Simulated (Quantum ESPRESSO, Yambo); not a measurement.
# SnS2 (P-3m1): G0W0 with Yambo, start to end, part 2 of 3

Aim: the G0W0 gap of SnS2 (P-3m1) on PBE, step by step.

Quantum ESPRESSO 7.5 and Yambo 5.3.0; PBE and many-body steps on it, plane waves. Known limits of the many-body steps: not at the basis limit; no spin-orbit coupling.

So far. Step 2 (Ground state): The gap is indirect, with the least direct gap 0.44 eV higher. Step 3 (Bands along the symmetry lines): The gap is 1.368 eV, −0.076 eV from the run before at this level.

### 4. Empty states on the mesh, 6×6×4 mesh, 117 bands

Level of this step: DFT, PBE, plane waves, norm-conserving pseudopotentials (Quantum ESPRESSO).

The sums over transitions need many empty states on a uniform mesh; this step solves for them.

File pw.in:

```
&control
  calculation = 'nscf'
  prefix = 'x'
  outdir = 'o'
  pseudo_dir = 'pseudo'
/
&system
  ibrav = 0
  nat = 3
  ntyp = 2
  ecutwfc = 84.0
  nbnd = 117
  force_symmorphic = .true.
/
&electrons
  conv_thr = 1e-9
  electron_maxstep = 80
  diago_full_acc = .true.
  diago_thr_init = 5e-6
/
ATOMIC_SPECIES
  Sn 118.71 Sn.upf
  S 32.06 S.upf
CELL_PARAMETERS angstrom
  3.6455998776 0.0000000284 0.0000000000
  -1.8227999634 3.1571820918 0.0000000000
  0.0000000000 0.0000000000 5.8934000000
ATOMIC_POSITIONS crystal
  Sn 0.0000000000 0.0000000000 0.0000000000
  S 0.3333333333 0.6666666667 0.2527495579
  S 0.6666666667 0.3333333333 0.7472504421
K_POINTS automatic
  6 6 4 0 0 0
```

Started as:

```
> OMP_NUM_THREADS=1 mpirun -n 4 pw.x -nk 4 -in pw.in > pw.out
```

The log of the run:

```text
[banner, memory and clock lines left out]
Program PWSCF v.7.5 starts

     Atomic positions and unit cell read from directory:
     o/x.save/

     Message from routine setup:
     using ibrav=0 with symmetry is DISCOURAGED, use correct ibrav instead

     G-vector sticks info

     bravais-lattice index     =            0
     lattice parameter (alat)  =       6.8892  a.u.
     unit-cell volume          =     457.7530 (a.u.)^3
     number of atoms/cell      =            3
     number of atomic types    =            2
     number of electrons       =        34.00
     number of Kohn-Sham states=          117
     kinetic-energy cutoff     =      84.0000  Ry
     charge density cutoff     =     336.0000  Ry
     Exchange-correlation= PBE
                           (   1   4   3   4   0   0   0)

     celldm(1)=   6.889185  celldm(2)=   0.000000  celldm(3)=   0.000000
     celldm(4)=   0.000000  celldm(5)=   0.000000  celldm(6)=   0.000000

     crystal axes: (cart. coord. in units of alat)
               a(1) = (   1.000000   0.000000   0.000000 )
               a(2) = (  -0.500000   0.866025   0.000000 )
               a(3) = (   0.000000   0.000000   1.616579 )

     reciprocal axes: (cart. coord. in units 2 pi/alat)
               b(1) = (  1.000000  0.577350 -0.000000 )
               b(2) = ( -0.000000  1.154701  0.000000 )
               b(3) = (  0.000000 -0.000000  0.618590 )
     Pseudo is Norm-conserving + core correction, Zval = 22.0
     Generated using ONCVPSP code by D. R. Hamann
     Using radial grid of 1628 points,  6 beta functions with:
     Pseudo is Norm-conserving + core correction, Zval =  6.0
     Generated using ONCVPSP code by D. R. Hamann
     Using radial grid of 1146 points,  6 beta functions with:
     Sn               22.00   118.71000     Sn( 1.00)
     S                 6.00    32.06000     S ( 1.00)

     12 Sym. Ops., with inversion, found

   Cartesian axes

     site n.     atom                  positions (alat units)
         1        Sn     tau(   1) = (   0.0000000   0.0000000   0.0000000  )
         2        S      tau(   2) = (  -0.0000000   0.5773503   0.4085896  )
         3        S      tau(   3) = (   0.5000000   0.2886751   1.2079893  )

     number of k points=    24
                       cart. coord. in units 2pi/alat
        k(    1) = (   0.0000000   0.0000000   0.0000000), wk =   0.0138889
        k(    2) = (   0.0000000   0.0000000   0.1546476), wk =   0.0277778
        k(    3) = (   0.0000000   0.0000000  -0.3092951), wk =   0.0138889
[...]
[... 12 further rows ...]
        k(   23) = (  -0.0000000   0.3849002  -0.1546476), wk =   0.0833333
        k(   24) = (  -0.1666667   0.4811252  -0.1546476), wk =   0.1666667

     Dense  grid:    47651 G-vectors     FFT dimensions: (  45,  45,  72)

     The potential is recalculated from file :
     o/x.save/charge-density

     Starting wfcs are   21 randomized atomic wfcs +   96 random wfcs

     Band Structure Calculation

     End of band structure calculation

          k = 0.0000 0.0000 0.0000 (  5931 PWs)   bands (ev):

  -121.4968 -77.2761 -77.2761 -77.2676 -13.5095 -13.5095 -13.4680 -13.4415
   -13.4415  -6.3001  -4.2810   1.7480   6.8768   6.8768   7.1263   7.1263
     7.4434   9.3638  11.1719  12.9221  12.9221  16.3131  16.9771  16.9771
[...]
[... 3 further rows ...]
[...]
72.6554  73.1009  73.1009  73.2911  73.5791

          k = 0.0000 0.0000 0.1546 (  5918 PWs)   bands (ev):

[...]
[... 3 further rows ...]
[...]
70.5327  71.2148  71.7363  72.1155  73.0082

          k = 0.0000 0.0000-0.3093 (  5936 PWs)   bands (ev):

[...]
51.8001  51.9774  51.9774  53.9377  53.9377  54.1223  54.8375  55.6018
     [... 3 further rows ...]
    67.3782  68.4685  68.4685  68.6907  68.6907  69.1680  69.6139  69.8941
    69.8941  70.1089  71.1854  71.3827  73.0943

          k =-0.0000 0.1925 0.0000 (  5917 PWs)   bands (ev):

     [... further k-points ...]

     highest occupied, lowest unoccupied level (ev):     7.4434    8.8877

     XML data file, pseudopotentials, collected wavefunctions
```

Elapsed: 51 s, on 4 MPI ranks of Intel Xeon Platinum 8259CL at 2.50GHz (Skylake/Cascade Lake), shared host; peak memory 0.5 GiB; 3.4 min of CPU time.

Numbers from this step:

| Property | Result |
| --- | --- |
| gap | 1.444 eV |
| k of the valence top | 0, 0, 0 |
| k of the conduction bottom | 0, -0.5, 0.25 |
| least direct gap | 1.885 eV |
| k points computed | 24 |
| lowest point of the top converged band, above the valence top | 65.5648 eV |

On this mesh the gap is 1.444 eV.

### 5. Conversion and set-up

This step: Yambo 5.3.0; conversion and set-up on PBE, plane waves, norm-conserving pseudopotentials.

The states are converted to the many-body program's format and the q mesh is built.

Started as:

```
> (cd o/x.save; p2y > p2y.log; mv SAVE ../..); yambo > setup.log
```

The log of the run:

```text
 Yambo, version 5.3.0

 [02] CORE Variables Setup
 =========================

  [02.01] Unit cells
  ==================

  Cell kind             :  HCP
  Atoms in the cell     :  Sn  S
  number of Sn atoms    :  1
  number of S  atoms    :  2

  List of atomic masses
  Mass of Sn    :  118.7100
  Mass of S     :  32.06000

  List of atomic coordinates    : [cc]
  Sn1       :  0.000000  0.000000  0.000000  order 1
  S1       : -0.313360E-7   3.97747      2.81485     order 2
  S2       :  3.444593  1.988737  8.322062  order 3

  Alat factors          :   6.88919   5.96621  11.13691 [a.u.]
  Direct lattice volume :  457.7530 [a.u.]
  Direct lattice vectors:  A[ 1 ]  A[ 2 ]  A[ 3 ]
   A[ 1 ]:   1.00000     0.899536E-8   0.00000     [iru]
    6.88919     0.536682E-7   0.00000     [cc]
   A[ 2 ]: -0.500000  1.000000  0.000000  [iru]
  -3.444593  5.966209  0.000000  [cc]
   A[ 3 ]:  0.000000  0.000000  1.000000  [iru]
    0.00000   0.00000  11.13691  [cc]

  Recip. lattice volume :  0.541887 [a.u.]
  Recip. lattice vectors:  B[ 1 ]  B[ 2 ]  B[ 3 ]
   B[ 1 ]:  1.000000  0.500000  0.000000  [iku]
   0.912036  0.526564 -0.000000  [cc]
   B[ 2 ]: -0.899536E-8   1.00000      0.00000     [iku]
  -0.820410E-8   1.05313      0.00000     [cc]
   B[ 3 ]:  0.000000  0.000000  1.000000  [iku]
   0.000000 -0.000000  0.564177  [cc]

  [02.02] Symmetries
  ==================

  Inversion symmetry    : yes
  Spatial inversion     : yes
  Inversion index       :   7
  K-space Time-reversal : no
  Magnetic symmetries   : no
  Group table correct   : yes
  Symmetries units      :  [cc]

   [S  1]:   1.0000      0.31582E-24   0.0000      0.18567E-15   1.0000       0.0000       0.0000       0.0000       1.0000
   [S  2]:   1.00000     0.155804E-7   0.00000     0.155835E-7  -1.00000      0.00000      0.00000      0.00000     -1.00000
   [S  3]: -0.500000  0.866025  0.000000 -0.866025 -0.500000  0.000000  0.000000  0.000000  1.000000
[...]
[S 11]:  0.500000  0.866025  0.000000  0.866025 -0.500000  0.000000  0.000000  0.000000  1.000000
   [S 12]:  0.500000 -0.866025  0.000000 -0.866025 -0.500000  0.000000  0.000000  0.000000  1.000000

  [02.03] Reciprocal space
  ========================

  nG shells         :  2195
  nG charge         :   47651
  nG WFs            :   7293
  nC WFs            :   6000
  G-vecs. in first 80 shells:  [ Number ]
     1    3    9   11   23   35   37   43   55
    67   73   85   97   99  111  123  135  147
   159  161  185  197  221  233  245  251  263
[...]
941   965   977   989  1001  1013  1015  1039
  ...
  Shell energy in first 80 shells:  [ mHa ]
[...]
9509.23      9611.09      9755.38      10016.4      10185.4      10305.0      10536.3      10633.2      10695.4
    10720.2      10740.0      11172.8      11187.7      11419.0      11645.3      11680.0      11804.5      11849.1
[...]
K [14]         [rlu]:  0.166667  0.166667  0.250000
         WF components:   5949
  [... 9 further k-points ...]
  K [24]         [rlu]: -0.166667  0.500000 -0.250000
         WF components:   5959

  [02.05] Energies & Occupations
  ==============================

  [X] === General ===
  [X] Electronic Temperature                        :  0.000000  0.000000 [eV K]
  [X] Bosonic    Temperature                        :  0.000000  0.000000 [eV K]
  [X] Finite Temperature mode                       : no
  [X] El. density                                   :  0.50124E+24 [cm-3]
  [X] Fermi Level                                   :  7.443394 [eV]

  [X] === Gaps and Widths ===
  [X] Conduction Band Min                           :  1.444298 [eV]
  [X] Valence Band Max                              :  0.000000 [eV]
  [X] Filled Bands                                  :  17
  [X] Empty Bands                                   :   18  117
  [X] Direct Gap                                    :  1.885129 [eV]
  [X] Direct Gap localized at k                     :  11
  [X] Indirect Gap                                  :  1.444298 [eV]
  [X] Indirect Gap between kpts                     :   1  11
  [X] Last valence band width                       :  1.427714 [eV]
  [X] 1st conduction band width                     :  1.684421 [eV]

  E @ K [ 1]:  [eV]
  -128.9401  -84.7195  -84.7195  -84.7109  -20.9529  -20.9529  -20.9114  -20.8849
[...]
occ @ K [ 1]
[...]
E @ K [ 2]:  [eV]
[...]
occ @ K [ 2]
[...]
E @ K [ 3]:  [eV]
[...]
occ @ K [ 3]
[...]
E @ K [ 8]:  [eV]
[...]
occ @ K [ 8]
[...]
E @ K [ 9]:  [eV]
[...]
occ @ K [ 9]
[...]
E @ K [10]:  [eV]
[...]
occ @ K [10]
[...]
E @ K [11]:  [eV]
[...]
occ @ K [11]
[...]
E @ K [12]:  [eV]
[...]
occ @ K [12]
[...]
E @ K [13]:  [eV]
[...]
occ @ K [13]
[...]
E @ K [14]:  [eV]
[...]
occ @ K [14]
[...]
[... 9 further k-points ...]
  E @ K [24]:  [eV]
[...]
occ @ K [24]
[...]
0.000000  0.000000  0.000000  0.000000  0.000000  0.000000  0.000000  0.000000
   0.000000  0.000000  0.000000  0.000000  0.000000  0.000000  0.000000  0.000000

 [03] Transferred momenta grid and indexing
 ==========================================

 IBZ Q-points                                      :  24
 BZ  Q-points                                      :  144

 K/Q-points units:
 rlu = crystal or reduced units; cc = cartesian coordinates; iku = interal k-units

 Q [ 1]         [rlu]:  0.000000  0.000000  0.000000
 Q [ 2]         [rlu]:  0.000000  0.000000  0.250000
 Q [ 3]         [rlu]:  0.000000  0.000000 -0.500000
[...]
Q [ 8]         [rlu]:  0.71465E-16  0.33333      0.25000
 Q [ 9]         [rlu]:  0.71465E-16  0.33333     -0.50000
 Q [10]         [rlu]: -0.10720E-15 -0.50000       0.0000
     [... 12 further rows ...]
 Q [23]         [rlu]:  0.71465E-16  0.33333     -0.25000
 Q [24]         [rlu]: -0.166667  0.500000 -0.250000

  [03.01] X indexes
  =================

   [03.01.01] Sigma indexes
   ========================

 [06] Game Over & Game summary
```

(Part 2 of 3 ends here.)

[Paths, hosts, dates, memory and timing lines, banners, echoed tables and standing remarks are left out of the program output.]

[Logs are printed without paths, hosts, clocks, repeated set-up lines and the standing remarks that a program may print on its own settings, such as how far it seeks lower states.]

[Runs of the session that timed out or met a known fault of the program may be left out.]

[Hosts, paths, dates, database ids (printed as entryN), source tags and the programs' standing remarks are cut or masked in the printed files.]
